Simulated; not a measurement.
# Cl_O (−1) in a 80-atom cell of Al2O3 (R-3c), part 2 of 2

How does the lattice of Al2O3 (R-3c) respond to Cl_O at charge −1, and which states lie at the filling edge? The model is a cell of 80 host atoms with 1 O taken out and 1 Cl put in.

Plane-wave PAW DFT, PBEsol; relaxation and single points of a defect supercell at fixed charge in a uniform background.

So far: The starting structure; Geometry, PBEsol.

### 3. Single point on the relaxed structure

Level of this step: plane-wave PAW DFT, PBEsol; single point of a charged defect supercell on the structure relaxed with PBEsol; PAW set soft_1.

The relaxed structure is kept and the sampling changed to a 2×2×2 shifted mesh. This run also reports how far each state near the gap is spread.

The sampling is now a 2×2×2 shifted mesh.

qm1.point/input.yaml reads:

```yaml
crystal:
  checkpoint: "../qm1.relax.run"
  host: checkpoint
total_charge: -1
basis:
  ecutwfc: 420
  xc_grid: 2
hamiltonian:
  xc: pbesol
  pseudopotentials: { kind: paw, paw: { folder: soft_1 }, xc_functional: pbe }
kpoints:
  mp_grid: { grid: [2, 2, 2], shift: [0.5, 0.5, 0.5] }
scf:
  occupations: { method: fermi_dirac, width: 0.01 }
  max_iter: 80
output:
  forces: true
  eigenvalues: true
  charged_corrections:
    epsilon: [3.29, 3.29, 3.26]
    static_epsilon: [9.66, 9.66, 11.75]
    defect_position: [0.625, 0.277916, 0.472084]
  eigenstates: { localisation: true }
  populations: true
  band_densities: [{ bands: [v1, v1] }, { bands: [c1, c1] }]
  write_density: true
  write_potential: true
  volumetric_format: npy
checkpoint:
  read: "../qm1.relax.run"
  write: "../qm1.point.run"
  compress: false
  write_wavefunctions: false
  write_every: 100000
```

The run is started by

```bash
$ dft run input.yaml --threads 4 --pin off --max-ram 7536MiB --backend cpu --events-out ev --progress --plain --runs-dir out
```

Numbers of over 12 decimals in the logs are rounded to 6 here.

Log:

```text
[...]
crystal.checkpoint: the structure is that of <dir>, a `relax` run, at its step 6: its result, under pbesol at a charge of -1 e; 80 atoms read, 0 with a starting moment; crystal.structure_sha256 for this input is
[...]
Crystal: 80 atoms, lattice volume = 684.717 Å³
Basis set: ecut = 420 eV, 13355 PW (Γ), exchange–correlation on 144×144×144 points (8 copies of the dense FFT grid, shifted against one another)
Bands: 273, of which v1, the nominal top of the filled ones, is band 193 counted from 1 (192 counted from 0)
Symmetry: 1 space group operations
[...]
k-points: 4 of 8 (time reversal used)
[...]
SCF iter   6: F=-44309.100649 eV  HF=-44309.100649 eV  |F-HF|=2.59e-8  |Δ(HF+E_count)|=   4.19e-9  Δρ=2.86e-6  dr2=3.99e-8  ethr=2.59e-11  ⟨swp⟩=15.8  Hψ=7532  notcnv=0
SCF 1 converged in 6 iterations: F = -44309.100649 eV  dr2 = 3.99e-8
[...]
SCF converged after 6 iterations
Free energy (F): -44309.100649 eV
[...]
Internal energy: -44309.100649 eV  (E = F + TS)
E sigma→0 (E₀):  -44309.100649 eV
Fermi energy:    15.153732 eV
[...]
--- Forces (eV/Å), atoms counted from 1 ---
  atom   1  Al     0.00596299    -0.02093032     0.00599645
  atom   2  Al     0.01403998    -0.01476361    -0.01272083
  [... 13 atoms left out ...]
  atom  16  O      0.01063170     0.01304890     0.01241192
  [... 1 atom left out ...]
  atom  18  O     -0.02921418     0.03070158     0.00671342
  [... 22 atoms left out ...]
  atom  41  Al     0.00570280    -0.02033558     0.01205677
  [... 3 atoms left out ...]
  atom  45  O      0.02888712     0.02585819    -0.00378358
  [... 3 atoms left out ...]
  atom  49  Cl    -0.01046405     0.01619180     0.00036178
  [... 3 atoms left out ...]
  atom  53  Al    -0.00451741    -0.00170450    -0.00591833
  atom  54  Al     0.00480675     0.00438690     0.00595429
  [... 3 atoms left out ...]
  atom  58  O     -0.01135227     0.04148348    -0.00744554
  [... 21 atoms left out ...]
  atom  80  O     -0.01738918    -0.00271191    -0.01239095
  max |Σ_I F_I| component: 1.41e-5 eV/Å
[...]
F Makov-Payne    = n/a  (the rows are of the electrons' constant alone; dft place-levels tells what screens the charge)
[...]
--- Band table (eV) ---
[...]
[... further k-points left out ...]
--- Löwdin populations: 80 sites ---
  site symbol       q [e]
     0     Al      1.7729
     1     Al      1.8550
  [... 13 atoms left out ...]
    15      O      6.7823
  [... 1 atom left out ...]
    17      O      6.7813
  [... 22 atoms left out ...]
    40     Al      1.8550
  [... 3 atoms left out ...]
    44      O      6.7830
  [... 3 atoms left out ...]
    48     Cl      6.9045
  [... 3 atoms left out ...]
    52     Al      1.8308
    53     Al      1.8307
  [... 3 atoms left out ...]
    57      O      6.7813
  [... 21 atoms left out ...]
    79      O      6.7824
  spilling = 0.008056 (of n_electrons = 386.000000)
--- Band densities, each state counted as filled ---
  window                                       electrons  max residual (eV)  cut levels
  bands: [v1, v1]                               2.000000             1.6e-9           0
  bands: [c1, c1]                               2.000000             2.4e-4           0
```

Run time: 62 s. Hardware: 4 threads of Arm Neoverse V1, shared host; peak memory 3.5 GiB.

Under PBEsol at a 2×2×2 shifted mesh the largest force component on this structure is 0.05 eV/Å.

States next to the filling edge at the first k-point, on the run's own zero (eigenstates.tsv). The participation number counts the atoms that a state is spread over, of 80; bands count from 0.

| spin | band | energy (eV) | occupation | participation | largest share on | share |
| --- | --- | --- | --- | --- | --- | --- |
| both | 187 | 7.475 | 2.00 | 35.3 | O66 | 0.06 |
| both | 188 | 7.488 | 2.00 | 41.5 | O16 | 0.04 |
| both | 189 | 7.504 | 2.00 | 32.6 | O47 | 0.08 |
| both | 190 | 7.637 | 2.00 | 47.3 | O16 | 0.04 |
| both | 191 | 7.700 | 2.00 | 42.8 | Cl49 | 0.04 |
| both | 192 | 14.016 | 2.00 | 79.0 | Al53 | 0.01 |
| both | 193 | 15.435 | 0.00 | 22.9 | Cl49 | 0.15 |
| both | 194 | 15.477 | 0.00 | 31.2 | Cl49 | 0.11 |
| both | 195 | 15.778 | 0.00 | 10.1 | Cl49 | 0.26 |
| both | 196 | 16.254 | 0.00 | 23.9 | Cl49 | 0.16 |
| both | 197 | 16.342 | 0.00 | 41.2 | Cl49 | 0.09 |

Under PBEsol at the first k-point of a 2×2×2 shifted mesh, the highest filled state is spread over 79 of 80 atoms, and the lowest empty one, 1.42 eV above it, is spread over 23 of 80 atoms.

Valence electrons by atom (Löwdin), nearest atoms first, with the excess over far atoms of the same element, which can also hold differences between inequivalent host sites (the log counts sites from 0):

| atom | distance from the centre (Å) | electrons | excess |
| --- | --- | --- | --- |
| Cl49 | 0.15 | 6.904 | - |
| Al54 | 2.15 | 1.831 | 0.056 |
| Al53 | 2.15 | 1.831 | 0.056 |
| Al41 | 2.21 | 1.855 | 0.080 |
| Al2 | 2.21 | 1.855 | 0.080 |
| O80 | 2.52 | 6.782 | -0.001 |
| O16 | 2.52 | 6.782 | -0.001 |
| O58 | 2.65 | 6.781 | -0.002 |

Smooth density of the highest filled band in the ac plane at fractional y = 0.278, through the centre, with atoms of Al and O and Cl within 0.45 Å of it.

Ten steps, logarithmic in the rise over the least value, from '0' (0.03 × 1e-2 Å⁻³) to '9' (3.57 × 1e-2 Å⁻³), each cell a mean:
```
42799624425532324898434235424
43378734543211332488524432113
44323324455432233223224444323
22333345544554212333345434443
10134455654454211245556644443
11114555665555312135666654444
32223555555554422225666555444
44333555444444332224565554444
44444544333433222234554434444
22234442111333100023442112344
12432441254223113431320464234
23786232167512215664110377423
32799623325521204665312135423
43378733443211211466423432223
44313313445432220135423444443
22333345544553211000013444443
10023456654444200122223443343
21212455665444311134444444444
43222455555544432235544444455
55433455555444444345554444455
55554444334444444455553334445
33345543112344322345542112454
21433443144234313424541464244
33786233157523316874342377434
```
Columns run along a (10.3 Å), rows up along c (10.3 Å). Atoms in or near the plane, at fractional coordinates: Al at (0.32, 0.32), O at (0.12, 0.47), Al at (0.32, 0.82), O at (0.37, 0.53), O at (0.13, 0.97), Al at (0.86, 0.30), O at (0.87, 0.03), Cl at (0.62, 0.46), Al at (0.82, 0.83), O at (0.88, 0.53), O at (0.62, 0.97).

Smooth density of the lowest empty band in the ac plane at fractional y = 0.278, through the centre, with atoms of Al and O and Cl within 0.45 Å of it.

Values in units of 1e-2 Å⁻³, 13 rows by 16 columns, each cell a mean:
```
0.1 1.0 2.1 0.2 0.2 0.2 0.2 0.1 0.1 0.9 2.2 0.2 0.2 0.2 0.2 0.1
0.2 0.1 0.1 0.1 0.3 0.3 0.2 0.1 0.1 0.1 0.2 0.2 0.3 0.2 0.2 0.1
0.1 0.1 0.2 0.3 0.6 0.4 0.3 0.2 0.1 0.1 0.3 0.5 0.7 0.4 0.2 0.1
0.1 0.1 0.2 0.3 0.4 0.4 0.3 0.2 0.1 0.2 0.2 0.5 0.6 0.4 0.3 0.2
0.1 0.1 0.2 0.2 0.2 0.2 0.2 0.2 0.2 0.9 0.9 0.5 0.3 0.2 0.2 0.2
0.1 0.1 0.1 0.2 0.2 0.4 0.2 0.6 0.8 0.8 2.2 1.0 0.1 0.3 0.2 0.2
0.1 1.1 1.3 0.2 0.3 0.9 0.4 0.2 0.9 1.9 2.3 0.9 0.1 0.4 0.7 0.3
0.2 0.2 0.8 0.2 0.2 0.2 0.1 0.2 0.2 0.7 1.3 0.4 0.7 0.5 0.2 0.2
0.1 0.1 0.1 0.2 0.4 0.2 0.3 0.2 0.1 0.3 0.8 0.3 0.5 0.6 0.3 0.2
0.1 0.1 0.1 0.4 0.6 0.5 0.3 0.3 0.1 0.1 0.4 0.5 0.3 0.4 0.3 0.3
0.3 0.2 0.2 0.4 0.4 0.4 0.3 0.3 0.3 0.3 0.5 0.6 0.3 0.2 0.3 0.4
0.2 0.2 0.3 0.3 0.1 0.1 0.2 0.3 0.2 0.3 0.5 0.6 0.2 0.1 0.2 0.3
0.1 0.8 0.5 0.2 0.1 0.5 0.3 0.2 0.1 0.9 0.6 0.2 0.1 0.7 0.3 0.2
```
Columns run along a (10.3 Å), rows up along c (10.3 Å). Atoms in or near the plane, at fractional coordinates: Al at (0.32, 0.32), O at (0.12, 0.47), Al at (0.32, 0.82), O at (0.37, 0.53), O at (0.13, 0.97), Al at (0.86, 0.30), O at (0.87, 0.03), Cl at (0.62, 0.46), Al at (0.82, 0.83), O at (0.88, 0.53), O at (0.62, 0.97).

Electrostatic potential energy in the ac plane at fractional y = 0.278, through the centre, with atoms of Al and O and Cl within 0.45 Å of it. With pseudopotentials it is smooth inside the atoms' cores, unlike the true potential.

Ten even steps from '_' (-27 eV) to '@' (14 eV), each cell a mean:
```
%%##::____::##%%%%##--::++%%%%%%++______**%%%%%%++::==##%%
%%%%##--__..****++**####%%%%%%%%%%++..__==##++++**##%%%%%%
@@@@@@@@##**##**++**++**%%@@@@@@@@@@%%######++****++##@@@@
@@@@@@@@@@@@@@##++##%%++**%%@@@@@@@@@@@@@@%%****@@**++##@@
%%@@@@@@@@@@@@%%****##**++##%%%%@@@@@@@@@@@@##++****++**%%
%%##%%@@@@@@@@@@%%##++++++##%%%%##%%@@@@@@@@@@%%**++++**%%
%%%%####%%@@@@@@@@@@%%####%%%%%%######%%@@@@@@@@@@%%%%%%%%
@@%%******##@@@@@@@@@@@@@@@@@@@@%%##**##%%@@@@@@@@@@@@@@@@
@@@@##**++**%%@@@@@@@@@@@@@@@@@@%%##****##%%@@@@@@@@@@@@@@
@@@@%%##****##%%@@%%@@@@@@@@@@%%%%%%######%%@@@@@@@@@@@@@@
@@##++**%%%%%%%%**--==%%@@@@%%##====**##%%%%%%**--**%%@@@@
%%++____::##%%%%##::__--##@@%%**______--##%%@@**....==%%%%
%%##::____::%%%%%%##::::**%%%%##::______--##%%%%++::--##%%
%%@@##--__..****++**####%%@@@@%%**::______++##########%%%%
@@@@@@@@######++++**++**%%@@@@@@@@##==..::++**++++++**%%@@
@@@@@@@@@@@@%%**++%%##++##%%@@@@@@@@@@%%##%%##++++**++**%%
%%%%@@@@@@@@@@%%****##**++%%@@@@@@@@@@@@@@@@%%##++****++**
%%####%%@@@@@@@@%%**++++++##%%%%%%%%@@@@@@@@@@@@##++++++**
%%%%####%%@@@@@@@@@@%%####%%%%%%######%%@@@@@@@@@@%%##**##
%%%%##****%%@@@@@@@@@@@@@@@@@@%%##**++**%%@@@@@@@@@@@@%%%%
@@@@%%**++**%%@@@@@@@@@@@@@@@@@@%%**++++##%%@@@@@@@@@@@@@@
@@@@@@%%****##%%@@@@@@@@@@@@@@@@@@%%******%%@@%%%%@@@@@@@@
@@%%****%%%%%%%%%%++++##%%@@@@%%**++##%%%%%%%%++--++%%%%@@
%%**..__::##%%%%%%--..--##%%%%%%::__..++%%%%%%**....++%%%%
```
Columns run along a (10.3 Å; values clipped at the 3rd and 97th percentile), rows up along c (10.3 Å). Atoms in or near the plane, at fractional coordinates: Al at (0.32, 0.32), O at (0.12, 0.47), Al at (0.32, 0.82), O at (0.37, 0.53), O at (0.13, 0.97), Al at (0.86, 0.30), O at (0.87, 0.03), Cl at (0.62, 0.46), Al at (0.82, 0.83), O at (0.88, 0.53), O at (0.62, 0.97).

From the caveats of place-levels on the PBEsol run of this state at a 2×2×2 shifted mesh, each cut to its opening words:

- charge −1: it parts from the run at its places by a charge that spreads by about 3.7 Å along one vector (1.4 Å or more is wide), by its potential at epsilon [3.29, 3.29, [...]
- charge −1: a band-filling correction moves a carrier to the host's band edge, which changes its energy by -1.770 eV
- charge −1: its displacements don't fall off away from the defect: farther atoms stand 0.014 Å off the host's places

### 4. Summary of results

- charge: −1
- total moment: none, the run has no spin polarisation
- energy gained in the first finished relaxation of this state as set up: 5.83 eV, from the randomly displaced start
- largest displacement from the ideal sites: 0.35 Å
- neighbours of Cl49: Al 2.14, Al 2.14, Al 2.27, Al 2.27, O 2.66, O 2.66, O 2.69, O 2.69, O 2.69, O 2.69 Å
- move of Cl49 off its site: 0.15 Å
- highest filled state at the first k-point: spread over 79 of 80 atoms
- lowest empty state at the first k-point: 1.42 eV above it, spread over 23 of 80 atoms

In words: At charge −1 the cell relaxes by 5.83 eV from its start (a figure that depends in part on that start) in its first finished relaxation; after the last one (PBEsol) atoms stand up to 0.35 Å from the ideal sites; at the first k-point the highest filled state is spread over 79 of 80 atoms and the lowest empty one lies 1.42 eV above it. place-levels (PBEsol) holds charge −1 at 0 μB, and puts (0/−1) at 6.06 eV (with band filling) above the valence top, with a gap of 6.04 eV. The energy fell by 5.829 eV from the randomly displaced start; against the sites as typed, Al41 ends farthest off, by 0.35 Å, once the mean shift is taken out. Against a neutral run at the same places, place-levels reads the difference in charge as wide (3.67 Å where it is widest against the cell, wide from 1.36 Å); the carrier so read can be that of either run. Under PBEsol at a 2×2×2 shifted mesh, the place-levels run that reads this state adds a band-filling term of -1.77 eV, which it does where it finds carriers beyond a band edge of the host. Limits: PBEsol makes the gap too small and tends to spread out bound carriers.

[Logs are printed without paths, hosts, clocks, repeated set-up lines and the standing remarks that a program may print on its own settings, such as how far it seeks lower states.]

[Hosts, paths, dates, database ids (printed as entryN), source tags and the programs' standing remarks are cut or masked in the printed files.]

[A defect's name tells the site on which it was built; relaxed atoms can leave that site.]

[For some hosts the program warned that the k-mesh of the response run may be too coarse for force constants and the static dielectric constant; such warnings are not shown here.]
